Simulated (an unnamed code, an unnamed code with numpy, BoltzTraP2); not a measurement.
**Carriers in RaF2**

How do electrons and holes move in RaF2? Find the band edges, their curvature and the transport coefficients against doping.

Calculated with the unnamed code; DFT PBEsol, scalar-relativistic, plane waves, PAW.

This is a report of a sequence of runs, with most program output left out.

The database entry behind the starting cell is an old determination (1936), so it need not match the best structure at ambient conditions.

## (1) The starting structure

Symmetry: Fm-3m, No. 225, cubic system. The conventional cell has a = 6.368 Å, b = 6.368 Å, c = 6.368 Å, α = 90.00°, β = 90.00°, γ = 90.00°. Nearest to Ra lie 8 F at 2.76 Å. F has 4 Ra at 2.76 Å nearest. Farther neighbours and most contacts between anions are not listed.

## (2) A first look on a coarse mesh

A cheap first run: it tells metal from semiconductor and sets the mesh and the occupations of what follows.

Contents of input.yaml:

```yaml
crystal:
  lattice:
    - [0.0, 3.184, 3.184]
    - [3.184, 0.0, 3.184]
    - [3.184, 3.184, 0.0]
  atoms:
    - { symbol: Ra, position: [0.0, 0.0, 0.0] }
    - { symbol: F, position: [0.25, 0.25, 0.25] }
    - { symbol: F, position: [0.75, 0.75, 0.75] }
kpoints:
  mp_grid: { grid: [6, 6, 6] }
hamiltonian:
  xc: pbesol
scf:
  occupations: { method: gaussian, width: 0.05 }
output:
  forces: true
  stress: true
  eigenvalues: true
```

Run with:

```console
dft run input.yaml --threads 4 --pin off --max-ram 9216MiB --backend cpu --events-out ev --progress --plain --runs-dir out
```

Run time: 1.1 s. Hardware: 4 threads of Arm Neoverse V1, shared host; peak memory 0.43 GiB; 3.5 s of CPU time.

Numbers from this step:

* free energy: -16792.0416 eV
* pressure: -0.9615 GPa
* energy per atom: -5597.3472 eV
* volume per atom: 21.52 Å³/atom
* VBM k: 0.1667, 0.3333, -0.5
* CBM k: 0, 0, 0
* gap on the ground-state mesh: 5.969 eV
* direct gap on the ground-state mesh: 6.114 eV

The cell starts near rest (-1.0 GPa), and the mesh shows a gap of 5.97 eV.

## (3) Run at the given cell

The cell keeps its given size, so that the results do not carry the functional's error in volume. Symmetry or small forces leave the ions in place.

input.yaml, the sections that differ from step 2:

```yaml
scf:
  occupations: { method: gaussian, width: 0.02 }
output:
  forces: true
  stress: true
  eigenvalues: true
  populations: true
  write_density: true
  write_potential: true
  elf: true
  volumetric_format: npy
# crystal, kpoints, hamiltonian: as in step 2
```

Run time: 1.3 s. Hardware: 4 threads; peak memory 0.44 GiB; 4.4 s of CPU time.

This step gave:

```yaml
pressure: -0.9616 GPa
```

Electrostatic potential energy in the ac plane of a cell with a along [110], b along [-110] and c along [001] of the cube at fractional y = 0.000, with atoms of Ra and F within 0.2 Å of it. With pseudopotentials it is smooth inside the atoms' cores, unlike the true potential.

Values in eV, 9 rows by 16 columns, each cell a mean:
```
-54 -36   4  11  11   7 -17 -63 -54 -36   4  11  11   7 -17 -63
 -6   3   9 -11 -18   6   6  -4  -6   3   9 -11 -18   6   6  -4
  9  11  10 -20 -28   5  11  10   9  11  10 -20 -28   5  11  10
 11  12  12  11  10  12  12  11  11  12  12  11  10  12  12  11
 11  11  12  12  12  12  11  11  11  11  12  12  12  12  11  11
 11  12  12   6   4  12  12  11  11  12  12   6   4  12  12  11
  8  10  10 -25 -32   3  11   8   8  10  10 -25 -32   3  11   8
-23  -2   8  -2  -7   8   2 -17 -23  -2   8  -2  -7   8   2 -17
-39 -47   3  11  11   7 -23 -57 -39 -47   3  11  11   7 -23 -57
```
Columns run along a (9.0 Å; values clipped at the 3rd and 97th percentile), rows up along c (6.4 Å), edges of the conventional cell, whose origin can differ from the input's. Atoms in or near the plane, at fractional coordinates: Ra at (0.00, 0.00), Ra at (0.50, 0.00), F at (0.25, 0.25), F at (0.75, 0.25), F at (0.25, 0.75), F at (0.75, 0.75).

Valence density in the ac plane of a cell with a along [110], b along [-110] and c along [001] of the cube at fractional y = 0.000, with atoms of Ra and F within 0.2 Å of it. It is the smooth field of the valence electrons, not physical close to the nuclei.

Values in e/Å³, 9 rows by 16 columns, each cell a mean:
```
 7  2  0  0  0  0  1  5  7  2  0  0  0  0  1  5
 1  0  0  3  4  1  0  1  1  0  0  3  4  1  0  1
 0  0  0  5  7  1  0  0  0  0  0  5  7  1  0  0
 0  0  0  0  0  0  0  0  0  0  0  0  0  0  0  0
 0  0  0  0  0  0  0  0  0  0  0  0  0  0  0  0
 0  0  0  1  1  0  0  0  0  0  0  1  1  0  0  0
 0  0  0  6  8  1  0  0  0  0  0  6  8  1  0  0
 1  0  0  2  2  0  0  1  1  0  0  2  2  0  0  1
11  2  0  0  0  0  1  7 11  2  0  0  0  0  1  7
```
Columns run along a (9.0 Å), rows up along c (6.4 Å), edges of the conventional cell, whose origin can differ from the input's. Atoms in or near the plane, at fractional coordinates: Ra at (0.00, 0.00), Ra at (0.50, 0.00), F at (0.25, 0.25), F at (0.75, 0.25), F at (0.25, 0.75), F at (0.75, 0.75).

ELF in the ac plane of a cell with a along [110], b along [-110] and c along [001] of the cube at fractional y = 0.000, with atoms of Ra and F within 0.2 Å of it. It is the smooth field of the valence electrons, not physical close to the nuclei.

Values, 9 rows by 16 columns, each cell a mean:
```
0.31 0.63 0.30 0.20 0.26 0.21 0.59 0.40 0.31 0.63 0.30 0.20 0.26 0.21 0.59 0.40
0.65 0.35 0.31 0.73 0.73 0.47 0.26 0.59 0.65 0.35 0.31 0.73 0.73 0.47 0.26 0.59
0.10 0.07 0.52 0.74 0.71 0.66 0.15 0.08 0.10 0.07 0.52 0.74 0.71 0.66 0.15 0.08
0.00 0.03 0.22 0.44 0.48 0.29 0.06 0.01 0.00 0.03 0.22 0.44 0.48 0.29 0.06 0.01
0.00 0.01 0.03 0.06 0.07 0.04 0.01 0.00 0.00 0.01 0.03 0.06 0.07 0.04 0.01 0.00
0.01 0.04 0.31 0.59 0.63 0.42 0.10 0.01 0.01 0.04 0.31 0.59 0.63 0.42 0.10 0.01
0.21 0.10 0.51 0.74 0.68 0.66 0.14 0.16 0.21 0.10 0.51 0.74 0.68 0.66 0.14 0.16
0.67 0.46 0.27 0.65 0.71 0.36 0.34 0.66 0.67 0.46 0.27 0.65 0.71 0.36 0.34 0.66
0.18 0.59 0.37 0.12 0.13 0.21 0.64 0.29 0.18 0.59 0.37 0.12 0.13 0.21 0.64 0.29
```
Columns run along a (9.0 Å), rows up along c (6.4 Å), edges of the conventional cell, whose origin can differ from the input's. Atoms in or near the plane, at fractional coordinates: Ra at (0.00, 0.00), Ra at (0.50, 0.00), F at (0.25, 0.25), F at (0.75, 0.25), F at (0.25, 0.75), F at (0.75, 0.75).

## (4) Band mesh and path

A mesh of 16×16×16 points at fixed density shows where the extrema lie and feeds the interpolation.

input.yaml, the sections that differ from step 3:

```yaml
kpoints:
  mp_grid: { grid: [6, 6, 6] }
  band_path:
    path:
      - [[0.0, 0.0, 0.0], [0.5, 0.0, 0.5], [0.625, 0.25, 0.625]]
      - [[0.375, 0.375, 0.75], [0.0, 0.0, 0.0], [0.5, 0.5, 0.5], [0.5, 0.25, 0.75], [0.5, 0.0, 0.5]]
    npoints: 8
scf:
  occupations: { method: gaussian, width: 0.01 }
  n_extra_bands: 9
output:
  eigenvalues: true
  boltztrap: { nscf_kmesh: [16, 16, 16] }
checkpoint:
  read: start.run
  write: ck
  compress: false
  write_wavefunctions: false
  write_every: 100000
# crystal, hamiltonian: as in step 3
```

Wall time 4.6 s (4 threads); peak memory 0.49 GiB.

Numbers from this step:

```
free energy : -16792.0417 eV
```

Electronic bands along the path, in eV, zero at the Fermi level of the run; v1 is the highest filled band, c1 the lowest empty one:

| point | v4 | v3 | v2 | v1 | c1 | c2 | c3 | c4 |
| --- | --- | --- | --- | --- | --- | --- | --- | --- |
| Γ | -4.44 | -3.13 | -3.13 | -3.13 | 2.98 | 6.75 | 6.75 | 8.87 |
| halfway | -3.91 | -3.90 | -3.03 | -3.03 | 4.58 | 6.09 | 7.36 | 7.52 |
| X | -3.42 | -3.28 | -3.09 | -3.09 | 4.23 | 6.30 | 8.65 | 9.56 |
| halfway | -3.34 | -3.29 | -3.15 | -3.11 | 4.30 | 6.42 | 8.11 | 8.96 |
| U | -3.33 | -3.32 | -3.18 | -3.15 | 4.50 | 6.66 | 7.41 | 8.19 |
| jump to K | -3.33 | -3.32 | -3.18 | -3.15 | 4.50 | 6.66 | 7.41 | 8.19 |
| halfway | -3.78 | -3.69 | -3.21 | -2.99 | 4.76 | 6.43 | 6.51 | 7.87 |
| Γ | -4.44 | -3.13 | -3.13 | -3.13 | 2.98 | 6.75 | 6.75 | 8.87 |
| halfway | -3.86 | -3.48 | -3.13 | -3.13 | 4.32 | 6.60 | 6.60 | 7.96 |
| L | -3.77 | -3.25 | -3.09 | -3.09 | 5.92 | 6.25 | 6.56 | 6.56 |
| halfway | -3.74 | -3.28 | -3.13 | -3.06 | 4.97 | 6.55 | 6.89 | 7.57 |
| W | -3.33 | -3.31 | -3.26 | -3.26 | 4.49 | 7.21 | 7.29 | 7.29 |
| halfway | -3.37 | -3.30 | -3.19 | -3.14 | 4.35 | 6.55 | 7.78 | 8.45 |
| X | -3.42 | -3.28 | -3.09 | -3.09 | 4.23 | 6.30 | 8.65 | 9.56 |

On this path the gap is indirect, 5.94 eV, with the valence top between K and Γ and the conduction bottom at Γ. The least direct gap is 6.11 eV.

## (5) Search between mesh points

An extremum need not lie on a mesh point. Small steps around each candidate give slope and curvature, and a Newton step moves towards the true extremum.

input.yaml, the sections that differ from step 4:

```yaml
kpoints:
  mp_grid: { grid: [6, 6, 6] }
output:
  eigenvalues: true
  eigenstates:
    kpoints:
      - [0.0, 0.25, -0.25]
      - [0.0, 0.277063294, -0.222936706]
      - [0.027063294, 0.25, -0.222936706]
      - [0.027063294, 0.277063294, -0.25]
      - [0.019136639, 0.269136639, -0.211726723]
      - [-0.019136639, 0.269136639, -0.25]
      - [0.019136639, 0.288273277, -0.230863361]
      - [-0.019136639, 0.25, -0.230863361]
      - [0.038273277, 0.269136639, -0.230863361]
      - [0.0, 0.230863361, -0.230863361]
      - [0.0, 0.222936706, -0.277063294]
      - [-0.027063294, 0.25, -0.277063294]
      - [-0.027063294, 0.222936706, -0.25]
      - [-0.019136639, 0.230863361, -0.288273277]
      - [0.019136639, 0.230863361, -0.25]
      - [-0.019136639, 0.211726723, -0.269136639]
      - [0.019136639, 0.25, -0.269136639]
      - [-0.038273277, 0.230863361, -0.269136639]
      - [0.0, 0.269136639, -0.269136639]
# crystal, hamiltonian, scf, checkpoint: as in step 4
```

Run time: 1.2 s. Hardware: 4 threads; peak memory 0.42 GiB.

## (6) Locating the extrema

input.yaml, the sections that differ from step 5:

```yaml
output:
  eigenvalues: true
  eigenstates:
    kpoints:
      - [0.0, 0.244024188, -0.244024188]
      - [0.0, 0.253045286, -0.23500309]
      - [0.009021098, 0.244024188, -0.23500309]
      - [0.009021098, 0.253045286, -0.244024188]
      - [0.00637888, 0.250403067, -0.231266428]
      - [-0.00637888, 0.250403067, -0.244024188]
      - [0.00637888, 0.256781947, -0.237645308]
      - [-0.00637888, 0.244024188, -0.237645308]
      - [0.012757759, 0.250403067, -0.237645308]
      - [0.0, 0.237645308, -0.237645308]
      - [0.0, 0.23500309, -0.253045286]
      - [-0.009021098, 0.244024188, -0.253045286]
      - [-0.009021098, 0.23500309, -0.244024188]
      - [-0.00637888, 0.237645308, -0.256781947]
      - [0.00637888, 0.237645308, -0.244024188]
      - [-0.00637888, 0.231266428, -0.250403067]
      - [0.00637888, 0.244024188, -0.250403067]
      - [-0.012757759, 0.237645308, -0.250403067]
      - [0.0, 0.250403067, -0.250403067]
# crystal, kpoints, hamiltonian, scf, checkpoint: as in step 5
```

Wall time 1.2 s (4 threads); peak memory 0.42 GiB; 3.9 s of CPU time.

## (7) Curvature at the band edges

Central differences along 13 directions give the curvature at each extremum. Two step lengths are used, which the caption names.

input.yaml, the sections that differ from step 6:

```yaml
output:
  eigenvalues: true
  eigenstates:
    kpoints:
      - [0.0, 0.0, 0.0]
      - [0.0, 0.004053995, 0.004053995]
      - [0.004053995, 0.0, 0.004053995]
      - [0.004053995, 0.004053995, 0.0]
      - [0.002866607, 0.002866607, 0.005733214]
      - [-0.002866607, 0.002866607, 0.0]
      - [0.002866607, 0.005733214, 0.002866607]
      - [-0.002866607, 0.0, 0.002866607]
      [... 98 more points cut here ...]
# crystal, kpoints, hamiltonian, scf, checkpoint: as in step 6
```

Wall time 2.8 s (4 threads); peak memory 0.46 GiB; 10 s of CPU time.

Numbers from this step:

```
gap                             : 5.941 eV
least direct gap at the extrema : 6.114 eV
```

Principal masses from central differences at 0.008 and 0.03 1/Å; none where several bands meet, where no mass tensor could be fitted or where the gap at the point is too small for a parabola. Band extrema:

| band | point | k1 | k2 | k3 | valleys in the zone | degeneracy | E - E_VBM (eV) | direct gap there (eV) | m1 (m_e) | m2 (m_e) | m3 (m_e) | DOS mass of one valley (m_e) | conductivity mass (m_e) | non-parabolicity (1/eV) |
| --- | --- | --- | --- | --- | --- | --- | --- | --- | --- | --- | --- | --- | --- | --- |
| conduction | Γ | 0 | 0 | 0 | 1 | 1 | 5.941 | 6.114 | 0.412 | 0.412 | 0.412 | 0.412 | 0.412 | - |
| valence | Γ-K 0.65 | 0 | 0.2442 | -0.2442 | 12 | 1 | 0 | 8.042 | 2.44 | 3.02 | 7.57 | 3.82 | 3.43 | - |

Cartesian directions of the cell. Directional masses, by row:

| band | point | branch from the edge | offset from the edge (eV) | m along 100 (m_e) | m along 010 (m_e) | m along 001 (m_e) | m along 110 (m_e) | m along 101 (m_e) | m along 011 (m_e) | m along 111 (m_e) |
| --- | --- | --- | --- | --- | --- | --- | --- | --- | --- | --- |
| conduction | Γ | 1 | 0 | 0.412 | 0.412 | 0.412 | 0.412 | 0.412 | 0.412 | 0.412 |
| valence | Γ-K 0.65 | 1 | 0 | 3.02 | 3.69 | 3.69 | 3.32 | 3.32 | 7.58 | 5.04 |

Band alignment, in eV, zero at the valence-band maximum:

|  | energy (eV) |
| --- | --- |
| conduction Γ | 5.94 |
| valence Γ-K 0.65 | 0.00 |

The refined gap is 5.941 eV, 28 meV under the value on the ground-state mesh, which misses an extremum. Spin–orbit coupling is left out, and with these heavy atoms it can move the edges and change the masses.

## (8) Boltzmann transport at constant relaxation time

The bands are interpolated by star functions and summed on a fine mesh. With rigid bands and one relaxation time τ, the Seebeck coefficient is free of τ and the conductivities scale with it.

This step: DFT PBEsol, scalar-relativistic, plane waves, PAW (unnamed code with numpy post-processing).

Numbers from this step:

```yaml
hole_density_of_states_mass_at_300_k: 23.3 m_e, all valleys
electron_density_of_states_mass_at_300_k: 0.415 m_e, all valleys; rough where light
gap_used: 5.941 eV
```

Rigid bands, constant relaxation time; rows that the mesh does not resolve are left out; x, y and z agree. Transport, by row, the first 40 of 48 rows:

| T (K) | doping (cm^-3, + holes) | mu - E_VBM (eV) | S x (uV/K) | sigma/tau x (1/(Ω m s)) | kappa_e/tau x (W/(m K s)) | S² sigma/tau x (W/(m K² s)) | R_H, B along z (cm³/C) | Lorenz number (1e-8 V²/K²) | conductivity mass (m_e) | minority/majority carriers | mean S with tau ~ 1/DOS (uV/K) |
| --- | --- | --- | --- | --- | --- | --- | --- | --- | --- | --- | --- |
| 200 | -1.00e21 | 6.73 | -9.5 | 5.39e19 | 2.63e14 | 4.87e9 | -0.00624 | 2.44 | 0.522 | 3.70e-170 | -4 |
| 200 | -3.00e20 | 6.317 | -19 | 1.85e19 | 9.00e13 | 6.69e9 | -0.0208 | 2.44 | 0.458 | 3.20e-159 | -11.3 |
| 200 | -1.00e20 | 6.125 | -38.7 | 6.52e18 | 3.08e13 | 9.75e9 | -0.0622 | 2.36 | 0.432 | 6.40e-154 | -25.2 |
| 200 | -3.00e19 | 6.022 | -82 | 2.00e18 | 8.82e12 | 1.35e10 | -0.208 | 2.2 | 0.422 | 8.60e-151 | -57.9 |
| 200 | -1.00e19 | 5.974 | -147.4 | 6.72e17 | 2.74e12 | 1.46e10 | -0.625 | 2.04 | 0.419 | 4.10e-149 | -112.4 |
| 200 | -3.00e18 | 5.942 | -237.8 | 2.03e17 | 7.77e11 | 1.15e10 | -2.08 | 1.92 | 0.417 | 8.80e-148 | -196.1 |
| 200 | -1.00e18 | 5.92 | -328.4 | 6.76e16 | 2.54e11 | 7.29e9 | -6.24 | 1.88 | 0.417 | 9.50e-147 | -284.2 |
| 200 | -1.00e17 | 5.879 | -524.9 | 6.76e15 | 2.51e10 | 1.86e9 | -62.4 | 1.86 | 0.417 | 1.00e-144 | -479.4 |
| 200 | 1.00e17 | 0.165 | 1035 | 7.04e14 | 2.30e9 | 7.54e8 | 54.4 | 1.63 | 4 | 1.00e-144 | 973.5 |
| 200 | 1.00e18 | 0.1253 | 836.2 | 7.04e15 | 2.30e10 | 4.92e9 | 5.44 | 1.63 | 4 | 1.00e-146 | 775.1 |
| 200 | 3.00e18 | 0.1063 | 741.5 | 2.11e16 | 6.90e10 | 1.16e10 | 1.81 | 1.63 | 4 | 1.20e-147 | 680.4 |
| 200 | 1.00e19 | 0.0855 | 637.8 | 7.04e16 | 2.30e11 | 2.86e10 | 0.544 | 1.63 | 4 | 1.00e-148 | 576.8 |
| 200 | 3.00e19 | 0.0665 | 543.3 | 2.11e17 | 6.89e11 | 6.23e10 | 0.181 | 1.63 | 4.01 | 1.20e-149 | 482.3 |
| 200 | 1.00e20 | 0.0455 | 440 | 7.02e17 | 2.30e12 | 1.36e11 | 0.0543 | 1.63 | 4.01 | 1.00e-150 | 379.3 |
| 200 | 3.00e20 | 0.0258 | 346.7 | 2.10e18 | 6.86e12 | 2.52e11 | 0.0181 | 1.64 | 4.03 | 1.10e-151 | 286.9 |
| 200 | 1.00e21 | 0.0025 | 247.3 | 6.86e18 | 2.26e13 | 4.20e11 | 0.00537 | 1.64 | 4.11 | 8.40e-153 | 190.4 |
| 300 | -1.00e21 | 6.729 | -13 | 5.39e19 | 3.93e14 | 9.10e9 | -0.00624 | 2.43 | 0.523 | 2.50e-113 | -5.6 |
| 300 | -3.00e20 | 6.316 | -28.5 | 1.85e19 | 1.33e14 | 1.50e10 | -0.0208 | 2.4 | 0.458 | 7.50e-106 | -16.6 |
| 300 | -1.00e20 | 6.123 | -57.4 | 6.50e18 | 4.48e13 | 2.14e10 | -0.0623 | 2.3 | 0.434 | 3.80e-102 | -38 |
| 300 | -3.00e19 | 6.017 | -115.8 | 1.99e18 | 1.26e13 | 2.67e10 | -0.208 | 2.1 | 0.424 | 7.70e-100 | -84.4 |
| 300 | -1.00e19 | 5.964 | -191.8 | 6.69e17 | 3.93e12 | 2.46e10 | -0.625 | 1.96 | 0.421 | 1.80e-98 | -152.9 |
| 300 | -3.00e18 | 5.924 | -287.9 | 2.01e17 | 1.14e12 | 1.67e10 | -2.08 | 1.89 | 0.42 | 2.90e-97 | -244.7 |
| 300 | -1.00e18 | 5.893 | -380.3 | 6.72e16 | 3.76e11 | 9.72e9 | -6.24 | 1.86 | 0.419 | 2.90e-96 | -335.6 |
| 300 | -1.00e17 | 5.832 | -577.6 | 6.72e15 | 3.74e10 | 2.24e9 | -62.4 | 1.85 | 0.419 | 3.00e-94 | -532.3 |
| 300 | 1.00e17 | 0.265 | 1080 | 6.21e14 | 2.41e9 | 7.24e8 | 53.2 | 1.29 | 4.54 | 3.00e-94 | 1028 |
| 300 | 1.00e18 | 0.2055 | 881.1 | 6.21e15 | 2.41e10 | 4.82e9 | 5.32 | 1.29 | 4.54 | 3.00e-96 | 829.9 |
| 300 | 3.00e18 | 0.1771 | 786.5 | 1.86e16 | 7.24e10 | 1.15e10 | 1.77 | 1.29 | 4.54 | 3.40e-97 | 735.3 |
| 300 | 1.00e19 | 0.1459 | 682.7 | 6.21e16 | 2.41e11 | 2.89e10 | 0.532 | 1.29 | 4.54 | 3.00e-98 | 631.6 |
| 300 | 3.00e19 | 0.1175 | 588.1 | 1.86e17 | 7.23e11 | 6.44e10 | 0.177 | 1.3 | 4.54 | 3.40e-99 | 537 |
| 300 | 1.00e20 | 0.0861 | 484.5 | 6.20e17 | 2.41e12 | 1.45e11 | 0.0531 | 1.3 | 4.55 | 3.00e-100 | 433.6 |
| 300 | 3.00e20 | 0.0572 | 390.3 | 1.85e18 | 7.20e12 | 2.82e11 | 0.0177 | 1.3 | 4.57 | 3.30e-101 | 340.1 |
| 300 | 1.00e21 | 0.0241 | 288.1 | 6.08e18 | 2.37e13 | 5.04e11 | 0.00526 | 1.3 | 4.64 | 2.70e-102 | 239.9 |
| 400 | -1.00e21 | 6.728 | -17.3 | 5.38e19 | 5.22e14 | 1.61e10 | -0.00624 | 2.42 | 0.523 | 7.60e-85 | -7.3 |
| 400 | -3.00e20 | 6.314 | -37.9 | 1.84e19 | 1.75e14 | 2.65e10 | -0.0208 | 2.37 | 0.459 | 4.20e-79 | -22.2 |
| 400 | -1.00e20 | 6.12 | -75.1 | 6.47e18 | 5.77e13 | 3.65e10 | -0.0624 | 2.23 | 0.435 | 3.50e-76 | -50.9 |
| 400 | -3.00e19 | 6.011 | -144 | 1.98e18 | 1.61e13 | 4.11e10 | -0.208 | 2.03 | 0.426 | 2.80e-74 | -108.4 |
| 400 | -1.00e19 | 5.951 | -225.5 | 6.66e17 | 5.12e12 | 3.39e10 | -0.624 | 1.92 | 0.423 | 4.80e-73 | -184.3 |
| 400 | -3.00e18 | 5.901 | -324.2 | 2.00e17 | 1.50e12 | 2.11e10 | -2.08 | 1.87 | 0.422 | 6.70e-72 | -280.1 |
| 400 | -1.00e18 | 5.861 | -417.4 | 6.68e16 | 4.97e11 | 1.16e10 | -6.24 | 1.86 | 0.422 | 6.50e-71 | -372.3 |
| 400 | -1.00e17 | 5.781 | -615.1 | 6.68e15 | 4.95e10 | 2.53e9 | -62.4 | 1.85 | 0.422 | 6.60e-69 | -569.6 |

Mean of the diagonal. Seebeck coefficient against p-type doping:

| p-type doping (cm^-3) | 200 K (μV/K) | 300 K (μV/K) | 400 K (μV/K) |
| --- | --- | --- | --- |
| 1.0e17 | 1035 | 1080 | 1105 |
| 1.0e18 | 836 | 881 | 906 |
| 3.0e18 | 742 | 786 | 812 |
| 1.0e19 | 638 | 683 | 708 |
| 3.0e19 | 543 | 588 | 613 |
| 1.0e20 | 440 | 484 | 510 |
| 3.0e20 | 347 | 390 | 415 |
| 1.0e21 | 247 | 288 | 312 |

(Part 1 of 2 ends here.)

[Launcher and loader lines and one remark on files are left out of these logs.]

[Logs are printed without paths, hosts, clocks, repeated set-up lines and the standing remarks that a program may print on its own settings, such as how far it seeks lower states.]

[Hosts, paths, dates, database ids (printed as entryN), source tags and the programs' standing remarks are cut or masked in the printed files.]
